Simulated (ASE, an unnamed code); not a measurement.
# LaSb (Fm-3m) (64 atoms): a short ab initio trajectory, part 2 of 2

How do the atoms of LaSb (Fm-3m) (64 atoms) move, and what local order do they keep?

unnamed code; Kohn-Sham DFT, PBE, PAW (set soft_2), plane waves.

The cell: 32 La and 32 Sb. The Brillouin zone is sampled at Γ only, in a cell whose shortest periodic width is 13 Å. No spin–orbit coupling is included.

So far. Step 3 (Dynamics started at 300 K): Over the second half of 192 fs the temperature averages 234 K, falling from about 256 to 204 K (means over the first and last quarter of that half). The conserved energy stays within 0.0025 meV/atom, peak to peak. From first frame to last Sb has the largest mean square displacement, 0.055 Å² at the end; the farthest move is 0.43 Å.

## Step 4: Structure statistics late in the run

The g(r) is a mean over the second half; what follows it is taken at the last frame.

Bonds before and after, by the cutoffs listed below:

```csv
pair,bonds before,bonds after,mean before (Å),mean after (Å),spread before (Å),spread after (Å)
La-Sb,192,192,3.247,3.251,0.081,0.095
```

Density 6.33 g/cm³, 34.17 Å³ an atom.

Mean of 14 frames. g(r), total and by pair (bins of 0.2 Å):

```csv
r (Å),total,La-La,La-Sb,Sb-Sb
2.90,0.01,0.00,0.02,0.00
3.10,2.43,0.00,4.86,0.00
3.30,4.92,0.00,9.85,0.00
3.50,0.38,0.00,0.75,0.00
3.70,0.01,0.00,0.02,0.00
3.90,0.00,0.00,0.00,0.00
4.10,0.03,0.06,0.00,0.06
4.30,0.52,0.81,0.00,1.29
4.50,3.69,7.65,0.00,7.10
4.70,3.12,6.32,0.00,6.16
4.90,0.38,0.67,0.00,0.86
5.10,0.02,0.00,0.02,0.05
5.30,0.24,0.00,0.48,0.00
5.50,1.32,0.00,2.65,0.00
5.70,1.52,0.00,3.03,0.00
5.90,0.35,0.00,0.70,0.00
6.10,0.01,0.00,0.03,0.00
6.30,0.30,0.55,0.00,0.65
6.50,1.41,2.92,0.00,2.73
6.70,0.23,0.41,0.01,0.49
6.90,0.18,0.00,0.36,0.00
7.10,1.91,0.00,3.81,0.00
7.30,3.28,0.00,6.55,0.00
7.50,0.85,0.11,1.59,0.11
7.70,0.78,1.43,0.05,1.59
7.90,2.51,5.08,0.01,4.94
```

Bonds by pair of elements; cutoffs follow the first minimum of g(r), held within bounds set by covalent radii, and pairs that aren't listed don't count as bonded:

```
pair A-B  cutoff (Å)  bonds  mean length (Å)  spread (Å)  shortest (Å)  B about A  A about B
   La-Sb        4.05    192             3.25       0.095          2.98          6          6
```

How many atoms have how many bonded neighbours:

| element | mean | 6 |
| --- | --- | --- |
| La | 6 | 32 |
| Sb | 6 | 32 |

Bond angles, per cent of each kind in bins of 5°:

```
angle (°)  La-Sb-La  Sb-La-Sb
    75–80       0.4       0.2
    80–85       5.4       6.2
    85–90      34.4      32.1
    90–95      32.9      36.0
   95–100       6.7       5.0
  100–105       0.2       0.4
  105–110       0.0       0.0
  110–115       0.0       0.0
  115–120       0.0       0.0
  120–125       0.0       0.0
  125–130       0.0       0.0
  130–135       0.0       0.0
  135–140       0.0       0.0
  140–145       0.0       0.0
  145–150       0.0       0.0
  150–155       0.0       0.0
  155–160       0.0       0.0
  160–165       0.0       0.0
  165–170       0.8       0.8
  170–175       9.4      10.4
  175–180       9.8       8.8
```

Bond angles (no mean is given where the spread exceeds 20°):

| angle | count | mean (°) | spread (°) |
| --- | --- | --- | --- |
| La-Sb-La | 480 | - | - |
| Sb-La-Sb | 480 | - | - |

First main peaks of g(r), for some of the pairs, lie near 4.55 Å (La-La), 3.24 Å (La-Sb) and 4.58 Å (Sb-Sb). With the cutoffs above, all La atoms have 6 and all Sb atoms have 6 bonded neighbours.

## Step 5: Single point at the last frame

The last frame is solved once more, with the analyses that the dynamics left out.

The input, input.yaml:

```yaml
crystal:
  lattice:
    - [12.98, 0.0, 0.0]
    - [0.0, 12.98, 0.0]
    - [0.0, 0.0, 12.98]
  atoms:
    - { symbol: La, position: [0.01726, 0.00958, 0.99295] }
    - { symbol: La, position: [0.98752, 0.24998, 0.2424] }
    - { symbol: La, position: [0.26056, 0.99339, 0.24633] }
    - { symbol: La, position: [0.24684, 0.25743, 0.98868] }
    [... 54 atom lines left out ...]
    - { symbol: La, position: [0.75182, 0.49768, 0.75684] }
    - { symbol: La, position: [0.75836, 0.74878, 0.49766] }
    - { symbol: Sb, position: [0.74234, 0.49674, 0.50361] }
    - { symbol: Sb, position: [0.49795, 0.75172, 0.50336] }
    - { symbol: Sb, position: [0.50212, 0.49538, 0.74644] }
    - { symbol: Sb, position: [0.7393, 0.74612, 0.74584] }
kpoints:
  mp_grid: { grid: [1, 1, 1] }
hamiltonian:
  xc: pbe
scf:
  occupations: { method: fermi_dirac, width: 0.025 }
output:
  forces: true
  stress: true
  populations: true
  dos:
    method: { smearing: { sigma: 0.15 } }
    de: 0.1
    projected: { site_lists: { La: [La], Sb: [Sb] } }
  eigenvalues: true
  write_density: true
  write_potential: true
  volumetric_format: npy
```

Launch:

```console
$ dft run input.yaml --threads 4 --pin off --max-ram 8192MiB --backend cpu --events-out ev --progress --plain --runs-dir out
```

Numbers of over 12 decimals in the logs are rounded to 6 here.

Output:

```text
La: projections on atomic orbitals take those of the free atom [Kr 4d10] 4f0 5s2 5p6 5d1 6s2, of charge +0.00 (hamiltonian.pseudopotentials.projection_atoms); the dataset's partial waves leave at most 1.9e-5 of an orbital's norm unspanned inside its sphere
[...]
Crystal: 64 atoms, lattice volume = 2186.876 Å³
Basis set: ecut = 420 eV, 42931 PW (Γ), exchange–correlation on 180×180×180 points (8 copies of the dense FFT grid, shifted against one another)
Bands: 500, of which v1, the nominal top of the filled ones, is band 416 counted from 1 (415 counted from 0)
Symmetry: 1 space group operations
[...]
k-points: 1
[...]
SCF iter   1: F=—  HF=-407578.809651 eV  |F-HF|=—  |Δ(HF+E_count)|=         —  Δρ=3.18e-3  dr2=3.17e-1  ethr=1.77e-3  ⟨swp⟩=6.0  Hψ=1968  notcnv=0  defer=66
[...]
SCF iter  11: F=-407578.716027 eV  HF=-407578.716027 eV  |F-HF|=2.62e-8  |Δ(HF+E_count)|=   3.03e-9  Δρ=4.27e-7  dr2=2.97e-8  ethr=1.20e-11  ⟨swp⟩=31.0  Hψ=4854  notcnv=0
SCF 1 converged in 11 iterations: F = -407578.716027 eV  dr2 = 2.97e-8
[...]
SCF converged after 11 iterations
Free energy (F): -407578.716027 eV
[...]
Internal energy: -407578.706488 eV  (E = F + TS)
E sigma→0 (E₀):  -407578.711258 eV
Entropy (-TS):   -0.009538 eV (-0.149 meV/atom)
Fermi energy:    9.671415 eV
[...]
--- Forces (eV/Å), atoms counted from 1 ---
  atom   1  La    -0.29259855    -0.03649962     0.56144735
  atom   2  La     0.47186960    -0.02681059     0.02374185
  atom   3  La     0.30945953     0.07139399     0.45954562
  atom   4  La     0.15992684    -0.06947932     0.59792273
  atom   5  Sb     0.39221126     0.57279801    -0.38070110
  atom   6  Sb    -0.26449713     0.34078159     0.49213256
  atom   7  Sb    -0.74602633    -0.01555194    -0.16810777
  atom   8  Sb    -0.02327950     0.18220516     0.08491849
  atom   9  La     0.21830224    -0.15290018     0.39399184
  atom  10  La     0.18005538    -0.25531775     0.03696276
  atom  11  La     0.33400496    -0.21734302     0.00109641
  atom  12  La     0.10162749    -0.16724829    -0.59872448
  atom  13  Sb     0.27053885     0.02382227    -0.24048836
  atom  14  Sb    -0.33742493    -0.02377778    -0.19515078
[...]
atom  63  Sb    -0.20651558     0.36855995    -0.19953732
  atom  64  Sb     0.35156397     0.10288574     0.15776986
  max |Σ_I F_I| component: 3.90e-6 eV/Å
--- Stress (GPa, compression-positive) ---
        2.193163       0.058978       0.011440
        0.058978       1.932179       0.000882
        0.011440       0.000882       1.817690
  P = ⅓ Tr σ = 1.9810 GPa (19.810 kbar)
--- Band table (eV) ---
[...]
--- Löwdin populations: 64 sites ---
  site symbol       q [e]
     0     La     10.7971
     1     La     10.6818
     2     La     10.7599
[...]
63     Sb     15.2784
  spilling = 0.001235 (of n_electrons = 832.000000)
```

The job ended after 59 s (4 threads of Intel Xeon Platinum 8488C (Sapphire Rapids), shared host; peak memory 3.5 GiB).

Numbers from this run:

- free energy: -407578.7160 eV
- free energy per atom: -6368.4174 eV/atom
- SCF cycles: 11
- pressure: 1.981 GPa
- r.m.s. force component: 0.3607 eV/Å
- longest force: 1.273 eV/Å
- Fermi energy: 9.671 eV
- gap (highest filled to lowest empty level): 0.2185 eV
- spilling of the projection: 0.001235

Length of the force by element:

| element | coordination | atoms | mean length of the force (eV/Å) | spread | least | most |
| --- | --- | --- | --- | --- | --- | --- |
| La | all | 32 | 0.592 | 0.222 | 0.199 | 1.11 |
| Sb | all | 32 | 0.553 | 0.274 | 0.0791 | 1.27 |

Löwdin charges by element (they lack the spilled electrons, 0.016 e an atom on average):

```
element  coordination  atoms  mean charge (e)  spread   least    most
     La           all     32            0.279  0.0426   0.198   0.370
     Sb           all     32           -0.246  0.0167  -0.278  -0.199
```

States in the cell by windows of 1 eV, zero at the Fermi level; the larger projections on atomic orbitals stand beside the total:

| from (eV) | to (eV) | total | Sb p | La d | Sb s | La p |
| --- | --- | --- | --- | --- | --- | --- |
| -18 | -17 | 0.0 | 0.0 | 0.0 | 0.0 | 0.0 |
| -17 | -16 | 182.2 | 3.7 | 0.6 | 1.4 | 175.8 |
| -16 | -15 | 9.8 | 0.1 | 0.0 | 0.0 | 9.7 |
| -15 | -10 | 0.0 | 0.0 | 0.0 | 0.0 | 0.0 |
| -10 | -9 | 0.9 | 0.0 | 0.0 | 0.5 | 0.0 |
| -9 | -8 | 39.9 | 0.1 | 6.4 | 27.7 | 1.1 |
| -8 | -7 | 23.1 | 0.1 | 1.8 | 19.0 | 1.0 |
| -7 | -4 | 0.0 | 0.0 | 0.0 | 0.0 | 0.0 |
| -4 | -3 | 7.9 | 4.1 | 2.1 | 0.0 | 0.0 |
| -3 | -2 | 35.6 | 19.6 | 9.3 | 0.4 | 0.2 |
| -2 | -1 | 105.0 | 63.0 | 36.0 | 0.1 | 2.6 |
| -1 | 0 | 43.3 | 26.5 | 11.0 | 0.0 | 0.9 |
| 0 | 1 | 18.2 | 4.3 | 11.2 | 0.0 | 0.1 |

The stored curve holds about 448 of the 832 electrons; the rest, give or take the few that broadening carries across the Fermi level, lie in deeper levels below its range.

The levels nearest the highest filled one (over half full), pooled over k-points and spins:

```
level less the highest filled one (eV)  occupation
                                -0.190           2
                                -0.170           2
                                -0.155           2
                               -0.0985        2.00
                               -0.0363        1.99
                                     0        1.97
                                 0.218       0.024
                                 0.251       0.007
                                 0.274       0.003
                                 0.409           0
                                 0.416           0
                                 0.454           0
```

Valence density in the ac plane at fractional y = 0.000, with atoms of La and Sb within 0.2 Å of it. It is the smooth field of the valence electrons, not physical close to the nuclei.

Ten steps, logarithmic in the rise over the least value, from '0' (0 e/Å³) to '9' (16 e/Å³), each cell a mean:
```
4553112368752101245454311247986311245
4432001123321000134443100124543210123
2110000011100000011210000011211000001
2210000122100001122211000011110000112
6431112344431012356531100234432101246
9742123554542113599842101345454211369
8632113455542112478642101455454211358
3221001334320001233221000234442100123
1100000111100000011100000011210000011
1100001122210000112210000011110000011
4421012356431001344432001234432100234
4542113699842112454553111368963211345
4542113588632112455543111369973211345
4421001233221000234331001234532100234
2110000011100000011110000011111000011
2211000012210000112211000011110000011
5542111244442101235542110134442100123
9974212454454211359984211345454211136
8863212455553111258874211345454200135
3332101234432000123432100234442100112
1110000011110000011110000011110000001
1110000122211000011211000011111000001
4432111246642100134443100123432110123
4553212479963111245454311236885311245
```
Columns run along a (13.0 Å), rows up along c (13.0 Å). Atoms in or near the plane, at fractional coordinates: La at (0.02, 0.99), La at (0.26, 0.25), Sb at (0.26, 0.01), Sb at (0.02, 0.25), La at (0.00, 0.49), La at (0.24, 0.75), Sb at (0.24, 0.50), Sb at (0.00, 0.75), La at (0.52, 0.99), La at (0.76, 0.24), Sb at (0.77, 0.99), Sb at (0.52, 0.25), La at (0.50, 0.50), La at (0.75, 0.74) and more.

Electrostatic potential energy in the ac plane at fractional y = 0.000, with atoms of La and Sb within 0.2 Å of it. With pseudopotentials it is smooth inside the atoms' cores, unlike the true potential.

Ten even steps from '0' (-35 eV) to '9' (12 eV), each cell a mean:
```
2104898544446998610311589854444689730
2247899876679999863235899975456899874
8889999999999999988889999998889999998
7899999877889999987899999988889999988
4468987411268998544468998742247899754
4447984012027886444447998401203798644
4458985001037997444458998402303798644
6789998643578999866789998742136899976
9999999988899999999999999988889999999
8899999988899999887789999998899999988
2368998544469998521147899865568999742
3027886444448986104205898644445898401
3027986444458987201015898544445898401
2368999766789998743468999864457999742
8899999999999999988899999998899999988
8889999987789999998889999988889999998
4457998631137899864457899753236899985
4445887303203799644444798501202789854
4445887302104899744445798501302689864
6568998743357999976568999752236899987
9999999988889999999999999988889999999
8889999987889999988788999999999999998
2247899744457999852125799986557899874
2104887534446898610310589854444689730
```
Columns run along a (13.0 Å; values clipped at the 3rd and 97th percentile), rows up along c (13.0 Å). Atoms in or near the plane, at fractional coordinates: La at (0.02, 0.99), La at (0.26, 0.25), Sb at (0.26, 0.01), Sb at (0.02, 0.25), La at (0.00, 0.49), La at (0.24, 0.75), Sb at (0.24, 0.50), Sb at (0.00, 0.75), La at (0.52, 0.99), La at (0.76, 0.24), Sb at (0.77, 0.99), Sb at (0.52, 0.25), La at (0.50, 0.50), La at (0.75, 0.74) and more.

Mean Löwdin charges: La +0.28, Sb -0.25 e. Charges this small depend on the projection, at times even in sign. Just under the Fermi level the largest share is Sb p (61 % of the projected weight), just over it La d (56 % of the projected weight).

The surroundings of Sb63, picked at random, nearest first, numbered as they follow in the input and with coordinates relative to it.

```csv
atom,x,y,z,distance (Å),bonds,Löwdin charge (e),Fx,Fy,Fz (eV/Å)
Sb63,0.00,0.00,0.00,0.00,6,-0.26,-0.21,0.37,-0.20
La42,-0.19,-3.15,0.02,3.16,6,0.25,0.19,0.02,0.05
La49,-0.04,0.09,3.19,3.19,6,0.20,-0.54,-0.05,-0.02
La59,3.24,0.03,0.13,3.24,6,0.24,-0.41,0.40,-0.12
La57,-0.05,-0.07,-3.30,3.30,6,0.33,-0.14,0.36,0.17
La27,-3.33,0.28,0.11,3.34,6,0.33,0.08,-0.41,-0.09
La58,-0.16,3.37,0.14,3.37,6,0.31,0.60,-0.08,-0.14
Sb48,3.09,-3.11,-0.12,4.38,6,-0.24,0.01,-0.58,0.44
```

The column of bonds counts only the pairs La-Sb within 4.05 Å; other neighbours, such as metal atoms beside each other in a compound, aren't counted, and periodic images can show an atom twice.

## Step 6: Results

| Property | Result |
| --- | --- |
| mean temperature, second half | 233.7 K |
| temperature swing, second half | 20.74 K |
| slope of the conserved energy against time, by least squares | -0.0011 meV/atom/ps |
| free energy per atom | -6368.4174 eV/atom |
| density | 6.334 g/cm³ |
| pressure | 1.981 GPa |
| r.m.s. force component | 0.3607 eV/Å |
| gap (highest filled to lowest empty level) | 0.2185 eV |
| wall time of the 3 DFT runs | 29 min |

Over the second half of 192 fs the temperature averages 234 K, falling from about 256 to 204 K (means over the first and last quarter of that half). The conserved energy stays within 0.0025 meV/atom, peak to peak. The mean temperature of 234 K lies well off the 300 K of the input: without a thermostat, part of the starting kinetic energy flows into potential energy (about half from a start near a minimum). The run spans 0.19 ps, too short for its means to be equilibrium values. With the cutoffs above, all La atoms have 6 and all Sb atoms have 6 bonded neighbours. Filled and empty levels are parted by 0.218 eV at Γ alone; the mesh holds the band edges only if they fold onto it, so the gap at this level can be narrower or closed.

**Limits.** The pressure of 2.0 GPa is that of one thermal frame at a volume set beforehand, without the kinetic term.

[Logs are printed without paths, hosts, clocks, repeated set-up lines and the standing remarks that a program may print on its own settings, such as how far it seeks lower states.]

[Hosts, paths, dates, database ids (printed as entryN), source tags and the programs' standing remarks are cut or masked in the printed files.]
